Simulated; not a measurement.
# Polarisability and absorbance of two-dimensional SnBr2 (model structure)

Wanted: the polarisability per area and the absorbance of a SnBr2 (model structure) sheet. The structure is a model built here, which may or may not match a known phase.

Main program and level: unnamed code; DFT, PBE, plane-wave PAW, default files, scalar-relativistic, independent-particle optical response without local fields.

## Step 1: The starting structure

The cell holds 3 atoms: 1 Sn and 2 Br. Its edges and angles: a = 3.458 Å, b = 3.458 Å, c = 29.985 Å, α = 90.0°, β = 90.0°, γ = 120.0°. All Ti replaced by Sn in a single layer of TiBr2. Vacuum lies along c. The height across the vacuum is the one that the program set for its solve, not the one typed.

## Step 2: Relaxation

The structure was built or cut out here, so it is relaxed before any spectrum is computed.

This step: DFT, PBE, plane-wave PAW, default files, scalar-relativistic, relaxation.

Input file input.yaml:

```yaml
crystal:
  lattice:
    - [3.45752975, 0.0, 0.0]
    - [-1.72876488, 2.9943086, 0.0]
    - [0.0, 0.0, 19.246]
  atoms:
    - { symbol: Sn, position: [0.33333333, 0.66666667, 0.5] }
    - { symbol: Br, position: [0.0, 0.0, 0.58034465] }
    - { symbol: Br, position: [0.66666667, 0.33333333, 0.41965535] }
  periodic: [true, true, false]
kpoints:
  mp_grid: { grid: [9, 9, 1] }
scf:
  occupations: { method: fermi_dirac, width: 0.05 }
hamiltonian:
  xc: pbe
  pseudopotentials: { kind: paw }
output:
  forces: true
  stress: true
relax:
  f_tol: 0.02
  max_steps: 50
  cell: {}
```

Command:

```console
> dft run input.yaml --threads 4 --pin off --max-ram 8192MiB --backend cpu --events-out ev --progress --plain --runs-dir out
```

Numbers of over 12 decimals in the logs are rounded to 6 here.

What it wrote:

```text
Warning: crystal.periodic: the lattice vector that does not repeat stood 0.000° off the slab's normal, 19.246 Å along it as the deck builds it. The run solves the slab on a vector along the normal, 29.985 Å long, with every atom where it was (on the deck's vector they left 16.15 Å outside them, and the widest stretch free of ions among them is 1.55 Å). A fractional position that the run reports is one of the run's ce [...]
crystal.periodic: the lattice vector that does not repeat stood 0.000° off the slab's normal, 19.246 Å along it as the deck builds it. The run solves the slab on a vector along the normal, 29.985 Å long, with every atom where it was (on the deck's vector they left 16.15 Å outside them, and the widest stretch free of ions among them is 1.55 Å). A fractional position that the run reports is one of the run's cell, which [...]
Engine: dft, x86_64-unknown-linux-gnu
Pseudopotentials: kind: paw
Pseudopotential: Sn, paw, valence charge 14, recommended cutoff 420 eV (normal), Sn.paw
Pseudopotential: Br, paw, valence charge 7, recommended cutoff 420 eV (normal), Br.paw
Functional definition: PBE
  parameter kappa = 0.804
  parameter beta = 0.066725
  exchange = pbe_x(kappa = kappa, mu = beta*pi^2/3)
  correlation = pbe_c(beta = beta)
Crystal: 3 atoms, lattice volume = 310.435 Å³
Basis set: ecut = 420 eV, 6047 PW (Γ), exchange–correlation on 48×48×432 points (8 copies of the dense FFT grid, shifted against one another)
Bands: 18, of which v1, the nominal top of the filled ones, is band 14 counted from 1 (13 counted from 0)
Symmetry: 12 space group operations
Space group: P-3m1 (ITA 164), of the structure as read, at distance tolerance 6.8e-5 Å
k-points: 12 of 81
Non-local potential: Sn, projectors of the file, l = 0: 2, l = 1: 2, l = 2: 2, l = 3: 2
Non-local potential: Br, projectors of the file, l = 0: 2, l = 1: 2, l = 2: 2
PAW form: soft (Blöchl's): semilocal exchange-correlation on the pseudo side does not see the compensation charge
PAW one-centre angular grid: Sn, 590 points (default); XC on 64 Gauss nodes
PAW one-centre angular grid: Br, 110 points (default); XC on 64 Gauss nodes
Initial density: superposition of atomic densities (neutral atoms: chi_scale 0, normalization atom), corrected by the library's trained network
Initial wavefunctions: pseudopotential atomic-orbital guess
Functional: x = pbe(κ = 0.804, μ = 0.219515), c = pbe(β = 0.066725)
SCF iter   1: F=—  HF=-11588.117413 eV  |F-HF|=—  |Δ(HF+E_count)|=         —  Δρ=2.32e-3  dr2=4.82e-2  ethr=1.77e-3  ⟨swp⟩=16.5  Hψ=2315  notcnv=0
preconditioner: auto → none  [insulator: Δε(μ)=0.893 eV  Ē_g=8.958 eV  σ=0.050 eV  W_gap=1.00  n_scr=16 (ndim 8)  ℏωp=7.9 eV  f_vac=0.765  D(μ)=0.00/eV (n_scr^D=0)  ε∞_Penn≈1.8]
SCF iter   2: F=—  HF=-11588.114743 eV  |F-HF|=—  |Δ(HF+E_count)|=   2.67e-3  Δρ=1.66e-3  dr2=2.33e-2  ethr=1.72e-4  ⟨swp⟩=4.8  Hψ=687  notcnv=0
SCF iter   3: F=—  HF=-11588.110230 eV  |F-HF|=—  |Δ(HF+E_count)|=   4.51e-3  Δρ=8.89e-4  dr2=2.34e-3  ethr=8.31e-5  ⟨swp⟩=3.0  Hψ=390  notcnv=0
SCF iter   4: F=—  HF=-11588.110847 eV  |F-HF|=—  |Δ(HF+E_count)|=   6.17e-4  Δρ=2.62e-4  dr2=1.37e-4  ethr=8.37e-6  ⟨swp⟩=3.8  Hψ=448  notcnv=0
SCF iter   5: F=—  HF=-11588.111041 eV  |F-HF|=—  |Δ(HF+E_count)|=   1.93e-4  Δρ=3.79e-5  dr2=3.83e-6  ethr=4.90e-7  ⟨swp⟩=3.6  Hψ=508  notcnv=0
SCF iter   6: F=—  HF=-11588.111119 eV  |F-HF|=—  |Δ(HF+E_count)|=   7.83e-5  Δρ=9.80e-6  dr2=1.98e-7  ethr=1.37e-8  ⟨swp⟩=3.5  Hψ=554  notcnv=0
SCF iter   7: F=-11588.111119 eV  HF=-11588.111119 eV  |F-HF|=7.47e-9  |Δ(HF+E_count)|=   4.71e-9  Δρ=1.81e-6  dr2=1.29e-8  ethr=3.57e-10  ⟨swp⟩=7.7  Hψ=1183  notcnv=0
SCF 1 converged in 7 iterations: F = -11588.111119 eV  dr2 = 1.29e-8
  greatest PAW one-centre occupation: 0.994 electrons in one spin orbital (limit 2), on the Sn atom at site 0 (counted from 0), in its partial waves of l = 2
relax step   1: F+E_penalty+E_count = -11588.11111903 eV  Δ(F+E_penalty+E_count) = +0.000e0 eV  max|allowed force component| = 6.175e0 eV/Å  Δτ_max = 0.0000 Å  P = +33.075 N/m  Ω = 310.435 Å³  fix = [c, alpha, beta]  reactions: c +0.000 N/m  (7 SCF iters, dr2 threshold 1.00e-7 eV, accepted)
Crystal: 3 atoms, lattice volume = 320.459 Å³
Basis set: ecut = 420 eV, 6227 PW (Γ), exchange–correlation on 48×48×432 points (8 copies of the dense FFT grid, shifted against one another)
Initial density: handed on by an earlier stage of this run
Initial wavefunctions: those handed on with the density
iter 1 solved again at ethr=5.02e-4 eV; its pass at ethr=3.10e-3 eV (dr2=1.41e-1 eV) is discarded
SCF iter   1: F=—  HF=-11590.536425 eV  |F-HF|=—  |Δ(HF+E_count)|=         —  Δρ=3.57e-3  dr2=1.38e-1  ethr=5.02e-4  ⟨swp⟩=2.1  Hψ=1970  notcnv=0
preconditioner: auto → none  [insulator: Δε(μ)=1.584 eV  Ē_g=16.067 eV  σ=0.050 eV  W_gap=1.00  n_scr=16 (ndim 8)  ℏωp=11.0 eV  f_vac=0.750  D(μ)=0.00/eV (n_scr^D=0)  ε∞_Penn≈1.5]
SCF iter   2: F=—  HF=-11590.535089 eV  |F-HF|=—  |Δ(HF+E_count)|=   1.34e-3  Δρ=2.51e-3  dr2=1.20e-1  ethr=4.93e-4  ⟨swp⟩=5.2  Hψ=585  notcnv=0
SCF iter   3: F=—  HF=-11590.507827 eV  |F-HF|=—  |Δ(HF+E_count)|=   2.73e-2  Δρ=1.05e-3  dr2=2.36e-3  ethr=4.30e-4  ⟨swp⟩=3.7  Hψ=457  notcnv=0
SCF iter   4: F=—  HF=-11590.508014 eV  |F-HF|=—  |Δ(HF+E_count)|=   1.87e-4  Δρ=2.01e-4  dr2=1.12e-4  ethr=8.43e-6  ⟨swp⟩=3.3  Hψ=491  notcnv=0
SCF iter   5: F=—  HF=-11590.508066 eV  |F-HF|=—  |Δ(HF+E_count)|=   5.24e-5  Δρ=5.71e-5  dr2=8.63e-6  ethr=4.01e-7  ⟨swp⟩=3.3  Hψ=507  notcnv=0
SCF iter   6: F=—  HF=-11590.508069 eV  |F-HF|=—  |Δ(HF+E_count)|=   2.81e-6  Δρ=1.47e-5  dr2=6.68e-7  ethr=3.08e-8  ⟨swp⟩=2.9  Hψ=470  notcnv=0
SCF iter   7: F=-11590.508069 eV  HF=-11590.508069 eV  |F-HF|=8.30e-9  |Δ(HF+E_count)|=   3.02e-7  Δρ=2.35e-6  dr2=2.41e-8  ethr=1.07e-9  ⟨swp⟩=7.5  Hψ=1156  notcnv=0
SCF 2 converged in 7 iterations: F = -11590.508069 eV  dr2 = 2.41e-8
  greatest PAW one-centre occupation: 0.993 electrons in one spin orbital (limit 2), on the Sn atom at site 0 (counted from 0), in its partial waves of l = 2
relax step   2: F+E_penalty+E_count = -11590.50806868 eV  Δ(F+E_penalty+E_count) = -2.397e0 eV  max|allowed force component| = 3.425e0 eV/Å  Δτ_max = 0.1952 Å  P = +19.485 N/m  Ω = 320.459 Å³  energy of the carried Pulay correction = -8.662e-4 eV  fix = [c, alpha, beta]  reactions: c +0.000 N/m  (7 SCF iters, dr2 threshold 3.00e-7 eV, accepted)
Crystal: 3 atoms, lattice volume = 351.522 Å³
Basis set: ecut = 420 eV, 6869 PW (Γ), exchange–correlation on 48×48×432 points (8 copies of the dense FFT grid, shifted against one another)
[...]
SCF iter   5: F=—  HF=-11592.055358 eV  |F-HF|=—  |Δ(HF+E_count)|=   6.78e-5  Δρ=6.23e-5  dr2=1.07e-5  ethr=4.02e-7  ⟨swp⟩=2.8  Hψ=442  notcnv=0
SCF iter   6: F=-11592.055365 eV  HF=-11592.055365 eV  |F-HF|=1.69e-7  |Δ(HF+E_count)|=   7.05e-6  Δρ=8.08e-6  dr2=2.90e-7  ethr=1.07e-9  ⟨swp⟩=6.1  Hψ=1395  notcnv=0
SCF 3 converged in 6 iterations: F = -11592.055365 eV  dr2 = 2.90e-7
relax step   3: F+E_penalty+E_count = -11592.05536523 eV  Δ(F+E_penalty+E_count) = -1.547e0 eV  max|allowed force component| = 9.821e-1 eV/Å  Δτ_max = 0.1618 Å  P = +8.545 N/m  Ω = 351.522 Å³  energy of the carried Pulay correction = -3.384e-3 eV  fix = [c, alpha, beta]  reactions: c +0.000 N/m  (6 SCF iters, dr2 threshold 3.00e-7 eV, accepted)
[... from here on, the SCF cycles and remarks between the steps are left out ...]
relax step   4: F+E_penalty+E_count = -11592.50261935 eV  Δ(F+E_penalty+E_count) = -4.473e-1 eV  max|allowed force component| = 3.125e-1 eV/Å  Δτ_max = 0.0055 Å  P = +4.573 N/m  Ω = 384.521 Å³  energy of the carried Pulay correction = -5.815e-3 eV  fix = [c, alpha, beta]  reactions: c +0.000 N/m  (6 SCF iters, dr2 threshold 3.00e-7 eV, accepted)
relax step   5: F+E_penalty+E_count = -11592.72235305 eV  Δ(F+E_penalty+E_count) = -2.197e-1 eV  max|allowed force component| = 1.731e-2 eV/Å  Δτ_max = 0.0377 Å  P = +2.043 N/m  Ω = 418.939 Å³  energy of the carried Pulay correction = -8.119e-3 eV  fix = [c, alpha, beta]  reactions: c +0.000 N/m  (6 SCF iters, dr2 threshold 3.00e-7 eV, accepted)
relax step   6: F+E_penalty+E_count = -11592.80342040 eV  Δ(F+E_penalty+E_count) = -8.107e-2 eV  max|allowed force component| = 7.822e-2 eV/Å  Δτ_max = 0.0717 Å  P = +0.064 N/m  Ω = 454.860 Å³  energy of the carried Pulay correction = -1.031e-2 eV  fix = [c, alpha, beta]  reactions: c +0.000 N/m  (6 SCF iters, dr2 threshold 3.00e-7 eV, accepted)
relax step   7: F+E_penalty+E_count = -11592.80544470 eV  Δ(F+E_penalty+E_count) = -2.024e-3 eV  max|allowed force component| = 4.716e-2 eV/Å  Δτ_max = 0.0206 Å  P = -0.114 N/m  Ω = 459.940 Å³  energy of the carried Pulay correction = -1.060e-2 eV  fix = [c, alpha, beta]  reactions: c -0.000 N/m  (5 SCF iters, dr2 threshold 3.00e-7 eV, accepted)
relax step   8: F+E_penalty+E_count = -11592.80599447 eV  Δ(F+E_penalty+E_count) = -5.498e-4 eV  max|allowed force component| = 6.034e-4 eV/Å  Δτ_max = 0.0113 Å  P = +0.012 N/m  Ω = 459.798 Å³  energy of the carried Pulay correction = -1.059e-2 eV  fix = [c, alpha, beta]  reactions: c +0.000 N/m  (5 SCF iters, dr2 threshold 1.39e-7 eV, accepted)
relax step   9: F+E_penalty+E_count = -11592.87534910 eV  Δ(F+E_penalty+E_count) = -6.935e-2 eV  max|allowed force component| = 1.457e-3 eV/Å  Δτ_max = 0.0000 Å  P = +0.967 N/m  Ω = 459.798 Å³  fix = [c, alpha, beta]  reactions: c +0.000 N/m  stress off target by 9.67e-1 N/m on what of the cell is left free  SCF on the basis re-selected at this cell (its energy is not comparable with the rows above)  (8 SCF iters)
relax step  10: F+E_penalty+E_count = -11592.90233026 eV  Δ(F+E_penalty+E_count) = -2.698e-2 eV  max|allowed force component| = 7.562e-3 eV/Å  Δτ_max = 0.0449 Å  P = +0.495 N/m  Ω = 477.659 Å³  energy of the carried Pulay correction = -4.159e-4 eV  fix = [c, alpha, beta]  reactions: c +0.000 N/m  (5 SCF iters, dr2 threshold 3.00e-7 eV, accepted)
relax step  11: F+E_penalty+E_count = -11592.91367132 eV  Δ(F+E_penalty+E_count) = -1.134e-2 eV  max|allowed force component| = 1.340e-2 eV/Å  Δτ_max = 0.0488 Å  P = +0.047 N/m  Ω = 497.107 Å³  energy of the carried Pulay correction = -8.830e-4 eV  fix = [c, alpha, beta]  reactions: c +0.000 N/m  (5 SCF iters, dr2 threshold 3.00e-7 eV, accepted)
iter 1 solved again at ethr=1.85e-6 eV; its pass at ethr=3.10e-3 eV (dr2=5.17e-4 eV) is discarded
SCF iter   1: F=—  HF=-11592.914308 eV  |F-HF|=—  |Δ(HF+E_count)|=         —  Δρ=2.70e-5  dr2=8.36e-7  ethr=1.85e-6  ⟨swp⟩=4.7  Hψ=2465  notcnv=0
eigensolver tolerance schedule: the retry pair's looser diagonalisation over-reported the residual by 617.24 of it (diagonalisation noise at 0.58 of the residual, at the tolerance the schedule requests for it); recorded, not acted on — ethr = c·dr2/N_el stays at c = 1.0e-1
preconditioner: auto → Resta (q_TF=auto, 1.689 Å⁻¹)  ε∞=1.6  [insulator: Δε(μ)=2.203 eV  Ē_g=9.393 eV  σ=0.050 eV  W_gap=1.00  n_scr=34 (ndim 8)  ℏωp=7.1 eV  f_vac=0.764  D(μ)=0.00/eV (n_scr^D=0)  ε∞_Penn≈1.6  vacuum switching on, ρ_ref=6.4e-3 e/Å³]
SCF iter   2: F=—  HF=-11592.914433 eV  |F-HF|=—  |Δ(HF+E_count)|=   1.25e-4  Δρ=1.29e-5  dr2=1.85e-7  ethr=2.98e-9  ⟨swp⟩=3.6  Hψ=553  notcnv=0
SCF iter   3: F=—  HF=-11592.914433 eV  |F-HF|=—  |Δ(HF+E_count)|=   5.33e-7  Δρ=3.09e-6  dr2=1.20e-8  ethr=6.59e-10  ⟨swp⟩=2.3  Hψ=335  notcnv=0
SCF iter   4: F=—  HF=-11592.914433 eV  |F-HF|=—  |Δ(HF+E_count)|=   4.44e-8  Δρ=3.02e-7  dr2=1.11e-9  ethr=4.30e-11  ⟨swp⟩=2.8  Hψ=422  notcnv=0
SCF iter   5: F=—  HF=-11592.914433 eV  |F-HF|=—  |Δ(HF+E_count)|=  4.80e-10  Δρ=1.59e-7  dr2=2.97e-10  ethr=3.96e-12  ⟨swp⟩=3.4  Hψ=394  notcnv=0
SCF iter   6: F=-11592.914433 eV  HF=-11592.914433 eV  |F-HF|=1.46e-11  |Δ(HF+E_count)|=  8.73e-11  Δρ=3.07e-8  dr2=5.13e-12  ethr=1.00e-12  ⟨swp⟩=7.1  Hψ=1446  notcnv=0
SCF 12 converged in 6 iterations: F = -11592.914433 eV  dr2 = 5.13e-12
relax step  12: F+E_penalty+E_count = -11592.91443342 eV  Δ(F+E_penalty+E_count) = -7.621e-4 eV  max|allowed force component| = 1.363e-2 eV/Å  Δτ_max = 0.0000 Å  P = +0.044 N/m  Ω = 497.107 Å³  fix = [c, alpha, beta]  reactions: c +0.000 N/m  stress off target by 4.42e-2 N/m on what of the cell is left free  SCF on the basis re-selected at this cell (its energy is not comparable with the rows above)  (6 SCF iters)
basis re-selected at this cell: Δ(F+E_penalty+E_count) = -7.621e-4 eV, ΔP = -0.003 N/m vs the last step (what re-selecting the basis moved, of the pressure what is left beyond the Pulay correction that the steps carried, after the strain that the cell walked since its last selection, with what the two solves' SCF thresholds leave and, on support functions, any second-order correction that the steps lacked; it is no m [...]
SCF converged after 6 iterations
Free energy (F): -11592.914433 eV
Harris-Foulkes:  -11592.914433 eV  (|F-HF|=1.46e-11)
Internal energy: -11592.914433 eV  (E = F + TS)
E sigma→0 (E₀):  -11592.914433 eV
Fermi energy:    -5.360045 eV
--- Per-component energies (eV) ---
  E_band       = -476.768676
  E_kinetic    = 448.849758
  E_local      = -27274.287431  (includes V_loc(G=0)·N_el)
  E_nonlocal   = 107.086233
  E_hartree    = 13456.417283
  E_xc         = -911.164627
  E_vxc        = -301.896500  (∫ρ·V_xc dr)
  E_paw        = -8624.079451  (= ΣΔE_a)
  E_vpaw       = -369.355392  (= ΣTr[D̂ρ^β])
  E_aug_tail   = -0.000001  (compensation charges beyond the density's cutoff)
  E_ewald      = 11204.263803
  E_smearing   = -0.000000  (= −TS)
  E_closure    = 0.000000  (closes the sum)
  Σ components = -11592.914433   (vs F -11592.914433, Δ=0.00e0)
--- Forces (eV/Å), atoms counted from 1 ---
  atom   1  Sn    -0.00000000    -0.00000000     0.00000000
  atom   2  Br    -0.00000000    -0.00000000    -0.01363096
  atom   3  Br     0.00000000     0.00000000     0.01363096
  max |Σ_I F_I| component: 1.85e-17 eV/Å
--- 2D stress c σ (N/m, compression-positive) ---
        0.044172      -0.000000       0.000000
        0.000000       0.044172      -0.000000
        0.000000      -0.000000       0.000000
  P = ½ c Tr σ = 0.0442 N/m
--- Relaxed structure (10 steps of the walk, 10 accepted, 2 SCFs on fresh bases) ---
  F+E_penalty+E_count = -11592.91443342 eV   max|allowed force component| = 1.363e-2 eV/Å   (the final SCF, on the basis selected at the relaxed cell)
  cell:  # Å, volume = 497.1066 Å³
    - [4.375277, 3.6529944998319363e-9, 0]
    - [-2.187639, 3.789101, 0]
    - [0, 0, 29.9852525356]
  atoms:
    - { symbol: Sn, position: [0.333333, 0.666667, 0.320924] }
    - { symbol: Br, position: [-2.365535489909231e-18, 0, 0.376749] }
    - { symbol: Br, position: [0.666667, 0.333333, 0.265100] }
```

The job ended after 12 s (4 threads of Intel Xeon 6975P-C (Granite Rapids), shared host; peak memory 0.76 GiB).

With the open boundary the program solves in a cell lengthened to 30.0 Å along the normal; volumes below are of that cell.

Step by step:

```
step  energy less that of the first step (eV)  largest force component (eV/Å)  volume (Å³)
   1                                   0.0000                          6.1747       310.43
   2                                  -2.3970                          3.4250       320.46
   3                                  -3.9442                          0.9821       351.52
   4                                  -4.3915                          0.3125       384.52
   5                                  -4.6112                          0.0173       418.94
   6                                  -4.6923                          0.0782       454.86
   7                                  -4.6943                          0.0472       459.94
   8                                  -4.6949                          0.0006       459.80
  9*                                  -4.7642                          0.0015       459.80
  10                                  -4.7912                          0.0076       477.66
  11                                  -4.8026                          0.0134       497.11
 12*                                  -4.8033                          0.0136       497.11
```

Relaxation steps marked * repeat the geometry before them on a plane-wave basis chosen anew for their cell, so energy and pressure can jump there.

Forces are held to the 12 operations that the run works with; a distortion that breaks them can't arise in this run.

```
cell as run  before  after   change
      a (Å)   3.458  4.375  +26.5 %
      b (Å)   3.458  4.375  +26.5 %
```

The atoms that moved most (Å, along periodic axes as changes of fractional coordinates times the final cell, across vacuum about the mean position):

```
atom     dx     dy      dz  length
 Br2  0.000  0.000   0.128   0.128
 Br3  0.000  0.000  -0.128   0.128
```

Final coordinates:

```xyz
3
Lattice="4.3753 0.0000 0.0000 -2.1876 3.7891 0.0000 0.0000 0.0000 29.9853" Properties=species:S:1:pos:R:3
Sn    0.0000    2.5261    9.6230
Br    0.0000    0.0000   11.2969
Br    2.1876    1.2630    7.9491
```

The relaxation ends with a largest force component of 0.014 eV/Å.

(Continued in part 2 of 2.)

[Logs are printed without paths, hosts, clocks, repeated set-up lines and the standing remarks that a program may print on its own settings, such as how far it seeks lower states.]

[Hosts, paths, dates, database ids (printed as entryN), source tags and the programs' standing remarks are cut or masked in the printed files.]
